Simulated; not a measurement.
# Bands by layer and vacuum level of four-layer SnO

How far below the vacuum do the levels of four-layer SnO lie, and where along the normal do they sit? Spin–orbit coupling is left out of the bands unless a step names it.

Method: DFT, PBEsol, plane-wave PAW, default files, scalar-relativistic.

This is a report of a sequence of runs, with most program output left out.

## (1) Set-up

The structure is orthorhombic, space group Cmce (No. 64). Conventional cell: a = 5.474 Å, b = 5.476 Å, c = 10.222 Å, α = 90.00°, β = 90.00°, γ = 90.00°. Sn has 4 O at 2.25 to 2.26 Å nearest. Nearest to O lie 4 Sn at 2.25 to 2.26 Å. Farther neighbours and most contacts between anions are not listed.

## (2) The crystal that the slab is cut from

The crystal itself, as given and without relaxation, is the reference for what the surface changes.

input.yaml reads:

```yaml
crystal:
  lattice:
    - [2.736912, -2.737796, 0.0]
    - [2.736912, 2.737796, 0.0]
    - [0.0, 0.0, 10.22196]
  atoms:
    - { symbol: Sn, position: [0.236547, 0.763453, 0.636142] }
    - { symbol: Sn, position: [0.763453, 0.236547, 0.363858] }
    - { symbol: Sn, position: [0.263453, 0.736547, 0.136142] }
    - { symbol: Sn, position: [0.736547, 0.263453, 0.863858] }
    - { symbol: O, position: [0.761944, 0.738056, 0.25] }
    - { symbol: O, position: [0.238056, 0.261944, 0.75] }
    - { symbol: O, position: [0.738056, 0.761944, 0.75] }
    - { symbol: O, position: [0.261944, 0.238056, 0.25] }
kpoints:
  mp_grid: { grid: [6, 6, 4] }
scf:
  occupations: { method: fermi_dirac, width: 0.05 }
  n_extra_bands: 4
hamiltonian:
  xc: pbesol
  pseudopotentials: { kind: paw }
output:
  forces: true
  stress: true
```

Started as:

```sh
dft run input.yaml --threads 4 --pin off --max-ram 14336MiB --backend cpu --events-out ev --progress --plain --runs-dir out
```

Elapsed: 5.5 s, on 4 threads of Arm Neoverse V1, shared host; peak memory 0.65 GiB; 18 s of CPU time.

This step gave:

```
free energy             : -26042.6830 eV
energy at zero smearing : -26042.6830 eV
Fermi energy            : 8.680 eV
gap by band count       : 0.4987 eV
symmetry operations     : 8
pressure                : -4.048 GPa
```

At this lattice the functional leaves a pressure of -4.0 GPa, which narrows the bands against the functional's own equilibrium.

The run ends at a pressure of -4.05 GPa, with forces up to 0.38 eV/Å.

## (3) Relaxation

System of this step: SnO. The cell holds 16 atoms: 8 Sn and 8 O. Cell: a = 3.871 Å, b = 3.871 Å, c = 32.661 Å, α = 90.0°, β = 90.0°, γ = 90.0°. It derives from SnO. How the cell was made: sheets cut from a layered crystal; 4 sheets. Regions: L1, 1 atom (1 Sn); L2, 2 atoms (2 O); L3, 1 atom (1 Sn); mid, 2 atoms (2 Sn); rest, 10 atoms (4 Sn and 6 O). Vacuum lies along c.

The cut or typed positions aren't at rest, and spectra shift with geometry, so the relaxation comes first. A dispersion term is on, which sets the spacing of the sheets.

input.yaml reads:

```yaml
crystal:
  lattice:
    - [3.871203202, 0.0, 0.0]
    - [0.001250165, 3.871203, 0.0]
    - [0.0, 0.0, 32.6606438434]
  atoms:
    - { symbol: Sn, position: [0.263453, 0.263453, 0.770365825] }
    - { symbol: O, position: [0.261944, 0.761944, 0.734731135] }
    - { symbol: O, position: [0.761944, 0.261944, 0.734731135] }
    - { symbol: Sn, position: [0.763453, 0.763453, 0.699096445] }
    - { symbol: Sn, position: [0.236547, 0.236547, 0.613878402] }
    - { symbol: O, position: [0.738056, 0.238056, 0.578243712] }
    - { symbol: O, position: [0.238056, 0.738056, 0.578243712] }
    - { symbol: Sn, position: [0.736547, 0.736547, 0.542609022] }
    - { symbol: Sn, position: [0.263453, 0.263453, 0.457390978] }
    - { symbol: O, position: [0.261944, 0.761944, 0.421756288] }
    - { symbol: O, position: [0.761944, 0.261944, 0.421756288] }
    - { symbol: Sn, position: [0.763453, 0.763453, 0.386121598] }
    - { symbol: Sn, position: [0.236547, 0.236547, 0.300903555] }
    - { symbol: O, position: [0.738056, 0.238056, 0.265268865] }
    - { symbol: O, position: [0.238056, 0.738056, 0.265268865] }
    - { symbol: Sn, position: [0.736547, 0.736547, 0.229634175] }
kpoints:
  mp_grid: { grid: [8, 8, 1] }
scf:
  occupations: { method: fermi_dirac, width: 0.05 }
  n_extra_bands: 13
hamiltonian:
  xc: pbesol
  pseudopotentials: { kind: paw }
  dispersion: d3bj
output:
  forces: true
  write_potential: true
  volumetric_format: []
relax:
  f_tol: 0.03
  max_steps: 45
  cell: { fix: [c, alpha, beta] }
```

The job ended after 3.2 min (4 threads; peak memory 1.7 GiB).

Step by step:

```
step  energy less that of the first step (eV)  largest force component (eV/Å)  pressure (GPa)  volume (Å³)
   1                                   0.0000                          0.4986           -3.31       489.46
   2                                  -0.4387                          0.3367           -0.71       457.22
   3                                  -0.5412                          0.1714           -0.07       461.60
   4                                  -0.6257                          0.0599           -0.27       463.09
   5                                  -0.6737                          0.0785           -0.02       464.38
   6                                  -0.6780                          0.0385            0.08       464.63
   7                                  -0.6789                          0.0139            0.04       464.97
  8*                                  -0.6447                          0.0160           -0.06       464.97
   9                                  -0.6471                          0.0011            0.00       463.97
 10*                                  -0.6454                          0.0011            0.00       463.97
```

Relaxation steps marked * repeat the geometry before them on a plane-wave basis chosen anew for their cell, so energy and pressure can jump there.

Forces are held to the 4 operations that the run works with; a distortion that breaks them can't arise in this run.

```csv
cell as run,before,after,change
a (Å),3.871,3.769,-2.6 %
b (Å),3.871,3.769,-2.6 %
γ (°),89.98,90.00,+0.0 %
```

The atoms that moved most (Å, along periodic axes as changes of fractional coordinates times the final cell, across vacuum about the mean position):

| atom | dx | dy | dz | length |
| --- | --- | --- | --- | --- |
| Sn4 | -0.051 | -0.051 | -0.798 | 0.801 |
| Sn13 | 0.051 | 0.051 | 0.798 | 0.801 |
| O14 | 0.045 | 0.045 | 0.795 | 0.798 |
| O15 | 0.045 | 0.045 | 0.795 | 0.798 |
| O3 | -0.045 | -0.045 | -0.795 | 0.798 |
| O2 | -0.045 | -0.045 | -0.795 | 0.798 |
| Sn1 | -0.051 | -0.051 | -0.793 | 0.796 |
| Sn16 | 0.051 | 0.051 | 0.793 | 0.796 |

This step gave:

| Quantity | Value |
| --- | --- |
| free energy | -52088.4712 eV |
| energy at zero smearing | -52088.4675 eV |
| smearing term TS | 0.007343 eV |
| Fermi energy | 4.348 eV |
| symmetry operations | 4 |
| pressure | -0.001704 GPa |
| work function, upper face | 4.154 eV |
| work function, lower face | 4.154 eV |

Moves this large partly reflect the lattice, which isn't this functional's own: the parent crystal stands at -4.0 GPa.

## (4) Layer-resolved bands, DOS and potential

This is the main run. States are solved along the surface zone's path and weighed by where they lie along the normal, since photoemission sees the top layers.

input.yaml reads:

```yaml
crystal:
  lattice:
    - [3.7690399993, -0.0006077052, 0.0]
    - [0.0006094672, 3.769039999, 0.0]
    - [0.0, 0.0, 32.6606438434]
  atoms:
    - { symbol: Sn, position: [0.2499392785, 0.2499392785, 0.7460808162] }
    - { symbol: O, position: [0.2499233734, 0.7499220174, 0.7103876996] }
    - { symbol: O, position: [0.7499220174, 0.2499233734, 0.7103876996] }
    - { symbol: Sn, position: [0.7499461518, 0.7499461518, 0.6746716593] }
    - { symbol: Sn, position: [0.2500334125, 0.2500334125, 0.6051717714] }
    - { symbol: O, position: [0.7500547286, 0.250056432, 0.5697988998] }
    - { symbol: O, position: [0.250056432, 0.7500547286, 0.5697988998] }
    - { symbol: Sn, position: [0.750019019, 0.750019019, 0.5343883538] }
    - { symbol: Sn, position: [0.249980981, 0.249980981, 0.4656116462] }
    - { symbol: O, position: [0.2499452714, 0.749943568, 0.4302011002] }
    - { symbol: O, position: [0.749943568, 0.2499452714, 0.4302011002] }
    - { symbol: Sn, position: [0.7499665875, 0.7499665875, 0.3948282286] }
    - { symbol: Sn, position: [0.2500538482, 0.2500538482, 0.3253283407] }
    - { symbol: O, position: [0.7500766266, 0.2500779826, 0.2896123004] }
    - { symbol: O, position: [0.2500779826, 0.7500766266, 0.2896123004] }
    - { symbol: Sn, position: [0.7500607215, 0.7500607215, 0.2539191838] }
kpoints:
  mp_grid: { grid: [10, 10, 1] }
scf:
  occupations: { method: fermi_dirac, width: 0.05 }
  n_extra_bands: 15
hamiltonian:
  xc: pbesol
  pseudopotentials: { kind: paw }
output:
  forces: true
  write_potential: true
  volumetric_format: []
  dos:
    projected: true
    de: 0.05
    e_range: [-30, 12]
    method: { smearing: { sigma: 0.15, scheme: gaussian } }
  eigenstates:
    kpoints:
      - [0.5, 0.5, 0.0]
      - [0.46428571, 0.46428571, 0.0]
      - [0.42857143, 0.42857143, 0.0]
      - [0.39285714, 0.39285714, 0.0]
      - [0.35714286, 0.35714286, 0.0]
      - [0.32142857, 0.32142857, 0.0]
      # [... 26 more points ...]
      - [0.5, 0.4, 0.0]
      - [0.5, 0.45, 0.0]
    e_range: [-8.0, 4.0]
    unfold:
      supercell_matrix: [[1, 0, 0], [0, 1, 0], [0, 0, 1]]
      layers:
        axis: 3
        edges: [0.131448, 0.360078, 0.39384, 0.60616, 0.63992, 0.868551]
```

Wall time 64 s (4 threads); peak memory 2 GiB.

This step gave:

```yaml
free_energy: -52085.2850 eV
energy_at_zero_smearing: -52085.2821 eV
smearing_term_ts: 0.005873 eV
fermi_energy: 4.377 eV
zero_of_energy: Fermi level
share_of_occupied_states_in_no_projected_shell: 0.0033 of the occupied states in the window
dos_at_the_fermi_level: 0.7041 states/eV/cell
work_function_upper_face: 4.125 eV
work_function_lower_face: 4.125 eV
```

A(k,E), total over k along the path and E. Zero: Fermi level.

Ten even steps from '_' (0.1 eV⁻¹) to '@' (17.3 eV⁻¹), each cell a mean:
```
--::::::::____..::--::--....::..::::----..__..::====++::______..::::--
..........__......--**==--::::::----==::::......______--==::..........
________..==------::..::--::::::--::......::::..________::--..________
......::--....::....__....::::::..........____............--::........
..____::....________________________________________________::::____..
....::....____________________________________________________::::....
......__________________..........______________________________......
..________________....................______________________________..
______________............______......::..____________________________
________..........______________________..--..________________________
::::::::::::..............................::------------::::::::::::::
@@@@##++++--::..........__________..________..::::::::--==++++++##@@@@
--==****----==========----------::........__....::..........==%%##==--
______..==......____..::++##%%##****++::......__________::**--________
__________==..__..::======::..::--========::__________++**..__________
____________--==--==..__..........____::======::__..##--______________
________..::--==--____..__________..______::==**%%##..________________
======--::::..__..----..__________..::....--++****++==----------======
------::......____--====::........::==****==--::..::==----------------
______........::==::::--**########++==::::..__________........________
__________....::..::::::..______........::::::________________________
____________::::..__________________________..----::..________________
```
Columns: k along the path (Å⁻¹) from 0 to 2.85; rows upwards: E (eV) from -7.7 to 3.28.

A(k,E), top over k along the path and E. Zero: Fermi level.

Ten even steps from '_' (0.02 eV⁻¹) to '@' (4.43 eV⁻¹), each cell a mean:
```
========--____..--==::::....::......::--..____::::----..______::--====
..........__......--**==::......::--==----::..________::--::::::::....
________..----::::....--==::::::==--......----............::..________
__......::......________..::----..____________::::::::::::--::......__
..____::....________________________________________________::::____..
..::::________________________________________________________..::::..
__..______________________________________________________________..__
__________________....................________________________________
______________......................__....____________________________
________..::::....______________________..::........__________________
----------::::........................::::::==--------==--------------
@@@@##++==--::..........________......______....::::::::----====##@@@@
::::++++::----==========--======::........__..........____..++##==::::
______..==......____..::==**##****++++--....____________::##::________
__________--..__..::====--::..::----======::__________++++____________
____________--==----..__..........____::--====::__::##::______________
________..::--==--____....______....______..==**%%**__________________
++++==--::..____..----..............::....--++++****==--------====++++
::::::::::..______::--==::......::--++****==::......------------::::::
________......::==------++######**++--::--..__________________________
____________..--::::::..____________......::--________________________
____________::::..__________________________..--==--..________________
```
Columns: k along the path (Å⁻¹) from 0 to 2.85; rows upwards: E (eV) from -7.7 to 3.28.

A(k,E), middle over k along the path and E. Zero: Fermi level.

Ten even steps from '0' (0.0 eV⁻¹) to '9' (8.0 eV⁻¹), each cell a mean:
```
00000000022310101233101345520000000
00000010124332222331111100034100000
00001322210122122100010000001210000
11112002111111211101100000000111111
10010110000000000000000000000011001
00101000000000000000000000000002100
11100000000111111100000000000000111
10000000011000000110000000000000001
00000001011000000011100000000000000
00000111100000000000121000000000000
11111111000000000000012222221000011
98544211000000000000001211124555589
45763444444332221111100122211148854
00024100001357987652111000001650000
00000410013543234455410000046100000
00000043342110001113444101740000000
00001125300100000110024697100000000
33332210232000000012135754322223333
34321110134311111135743223432234433
00011112311367877642210000012210000
00000112133210001112221000000000000
00000013200000000000002311000000000
```
Columns: k along the path (Å⁻¹) from 0 to 2.85; rows upwards: E (eV) from -7.7 to 3.28.

Peaks of A(k,E) at the labelled points: for each region the eleven nearest the zero at most, each over 6 % of that point's highest, and the highest may be left out; weight and spread sum the levels within three half widths or 0.3 eV, so near peaks share levels. Peaks of the spectral function, the first 40 of 96 rows:

```csv
point,weight on,E (eV),A (1/eV),weight near the peak,rms spread of levels (eV)
M,total,-5.5,10.87,6,0.154
M,total,-5.38,10.32,4,0.075
M,total,-2.98,9.795,2,0
M,total,-2.6,33.34,10,0.04
M,total,-2.26,10.6,6,0.138
M,total,-1.86,8.843,2,0
M,total,-0.22,8.195,2,0
M,total,0.44,8.165,2,0
M,total,1.32,8.097,2,0
M,total,2.84,8.933,4,0.111
M,total,3.06,8.929,4,0.111
M,top,-5.74,2.927,1.599,0.149
M,top,-5.52,3.871,1.815,0.141
M,top,-2.98,1.364,0.236,0
M,top,-2.54,8.892,2.984,0.117
M,top,-2.26,2.514,2.431,0.112
M,top,-1.86,3.325,0.782,0
M,top,-0.22,1.077,0.254,0
M,top,0.44,2.289,0.566,0
M,top,1.32,1.801,0.442,0
M,top,2.84,3.603,1.597,0.111
M,top,3.06,3.513,1.597,0.111
M,middle,-5.94,6.372,2.156,0.096
M,middle,-5.74,3.848,2.517,0.156
M,middle,-5.36,5.025,1.487,0.065
M,middle,-2.98,5.267,1.114,0
M,middle,-2.62,17.08,4.264,0.008
M,middle,-2.26,4.739,0.967,0.001
M,middle,-1.86,1.269,0.222,0
M,middle,-0.22,4.19,1.037,0
M,middle,0.44,1.359,0.314,0
M,middle,1.32,4.039,1.008,0
M,middle,3.06,1.034,0.425,0.11
Γ,total,-3.66,14.55,5,0.121
Γ,total,-3.28,27.84,9,0.053
Γ,total,-2.04,4.246,1,0
Γ,total,-1.12,4.166,1,0
Γ,total,-0.4,4.3,1,0
Γ,total,-0.06,4.275,1,0
Γ,total,1.68,10.72,4,0.098
```

The DOS has structure finer than the step of the table below, so its rows give means over 1 eV, whole bins alone (the curve runs from -24.0 to 3.98 eV). Peaks (eV: height): total -21.5: 205; O 2p -8.9: 4.09, -5.4: 8.35, -3.1: 9.07, -1.9: 4.32; Sn 5s -9.0: 3.82, -1.9: 3.57, -1.1: 1.33, 3.5: 1.51; Sn 5p 1.9: 6.28, 2.7: 5.90, 3.1: 5.06, 3.5: 5.31; O 2s -22.0: 4.96, -18.4: 7.81.

Table of DOS by E, zero at the Fermi level; means over each step; values in states/eV/cell:

```csv
E (eV),total,O 2p,Sn 5s,Sn 5p,O 2s,Sn 4d
-23,7.5e-4,0,0,8.1e-6,9.6e-5,6.4e-4
-22,51.2,0.185,0.0803,0.300,1.87,48.8
-21,28.8,0.0929,0.0122,0.0239,0.0559,28.6
-20,2.97,0.0162,0.328,0.460,1.81,0.348
-19,6.53,0.0390,0.260,0.915,4.31,0.988
-18,6.34,0.0192,0.0464,0.494,4.85,0.912
-17,0.125,7.9e-5,3.4e-5,0.00137,0.107,0.0162
-16,0,0,0,0,0,0
-15,0,0,0,0,0,0
-14,0,0,0,0,0,0
-13,0,0,0,0,0,0
-12,0,0,0,0,0,0
-11,0,0,0,0,0,0
-10,0.205,0.0662,0.104,0.0336,5.4e-4,6.3e-4
-9,6.42,3.02,2.93,0.356,0.0801,0.0220
-8,5.21,2.46,2.28,0.209,0.236,0.0142
-7,5.01,2.63,1.12,0.977,0.233,0.0245
-6,10.3,7.10,0.696,2.19,0.198,0.0639
-5,8.03,6.22,0.237,1.31,0.146,0.0500
-4,8.26,6.58,0.218,1.21,0.121,0.0480
-3,10.5,7.66,1.02,1.59,0.0696,0.0419
-2,7.38,2.79,2.27,2.21,0.0297,0.0107
-1,2.04,0.689,0.785,0.504,0.0165,0.00354
0,0.950,0.261,0.306,0.291,0.0434,0.00177
1,1.68,0.202,0.0931,1.11,0.162,0.00341
2,7.24,1.05,0.667,4.52,0.531,0.0105
3,8.16,1.34,1.05,4.88,0.317,0.0106
```

(Continued in part 2 of 3.)

[Logs are printed without paths, hosts, clocks, repeated set-up lines and the standing remarks that a program may print on its own settings, such as how far it seeks lower states.]

[Hosts, paths, dates, database ids (printed as entryN), source tags and the programs' standing remarks are cut or masked in the printed files.]

[Maps of the electrostatic potential energy from the program leave out the sawtooth potential of an applied field or a dipole correction, so their vacuum need not be flat; work functions include it.]
